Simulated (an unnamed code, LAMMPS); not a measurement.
# Settings and their price: amorphous polytetrafluoroethylene (as short chains F74C36) at 300 K (330 atoms)

Density of this cell: 2.00 g/cm³. The cell holds 330 atoms: 222 F and 108 C. Its edges and angles: a = 16.605 Å, b = 16.605 Å, c = 16.605 Å, α = 90.0°, β = 90.0°, γ = 90.0°. 3 polytetrafluoroethylene chains of 18 units placed at random, at 2 g/cm³; overlaps pushed apart, then 20 ps at 800 K with MMFF94 bonds, angles, torsions, charges and radii (Halgren, J. Comput. Chem. 17, 490 (1996)) in harmonic and 12-6 forms. Snapshot after 30 ps at 300 K and fixed volume.

Geometry: as in the input.

Reference run: Kohn-Sham DFT, PBE+D4, PAW (set soft_2), plane waves (unnamed code), cutoff 420 eV, Γ point, fixed occupations.

| Item | Value |
| --- | --- |
| r.m.s. force component | 1.046 eV/Å |
| pressure | 4.386 GPa |
| gap (highest filled to lowest empty level) | 5.628 eV |
| SCF cycles | 9 |
| time | 6.7 s on 1 × NVIDIA GB200 with 32 threads of Arm Neoverse V2, shared host |

Q: Estimate how much each variant changes the results, and its time and memory.
- functional HSE06+D4
- functional r2SCAN+D4 (500 eV)
- functional LDA (no dispersion)
- functional HSE06+D4, support functions
- functional PBE0+D4
- functional PBEsol+D4
- functional B3LYP+D4

Differences are against the plane-wave reference (Kohn-Sham DFT, PBE+D4, PAW (set soft_2), plane waves), whose r.m.s. force component is 1.05 eV/Å. Times are for 1 × NVIDIA GB200 with 32 threads of Arm Neoverse V2, shared host. The reference's time includes grids, which some other runs skip.

```
                                   run  Δ force, r.m.s. (meV/Å)  share of r.m.s. force (%)  Δ pressure (GPa)  Δ gap (eV)  cycles     time  host memory (GiB)
                             reference                        -                          -                 -           -       9    6.7 s                2.0
                   functional HSE06+D4                      507                       48.5             -4.51        2.10      20  1.9 min                 27
         functional r2SCAN+D4 (500 eV)                      239                       22.8             -3.01       0.619       9    7.4 s                2.4
        functional LDA (no dispersion)                      404                       38.6             -5.65      -0.163       9    4.5 s                1.9
functional HSE06+D4, support functions                      516                       49.4             -4.57        2.10      15     30 s                5.4
                    functional PBE0+D4                      502                       48.0             -4.55        2.89      20  1.8 min                 27
                  functional PBEsol+D4                      187                       17.9             -2.37     -0.0928       9    5.4 s                2.1
                   functional B3LYP+D4                      287                       27.5             -2.72        2.44      20  1.8 min                 27
```

Among the changes of functional, dispersion, potentials or spin set against this reference that can be judged, functional HSE06+D4 moves the forces most, by 507 meV/Å r.m.s. (49 %). Left aside here: functional HSE06+D4, support functions (516 meV/Å). The gap changes by +2.10 eV with HSE06 (besides, the parameters of the dispersion term change with the functional). 

[Logs are printed without paths, hosts, clocks, repeated set-up lines and the standing remarks that a program may print on its own settings, such as how far it seeks lower states.]

[Hosts, paths, dates, database ids (printed as entryN), source tags and the programs' standing remarks are cut or masked in the printed files.]

[The MMFF94 radii named for the starting cell were scaled by 0.96; in molecules described by MMFF94, hydrogen bound to N, O or S took a small fixed 12-6 site in their place.]
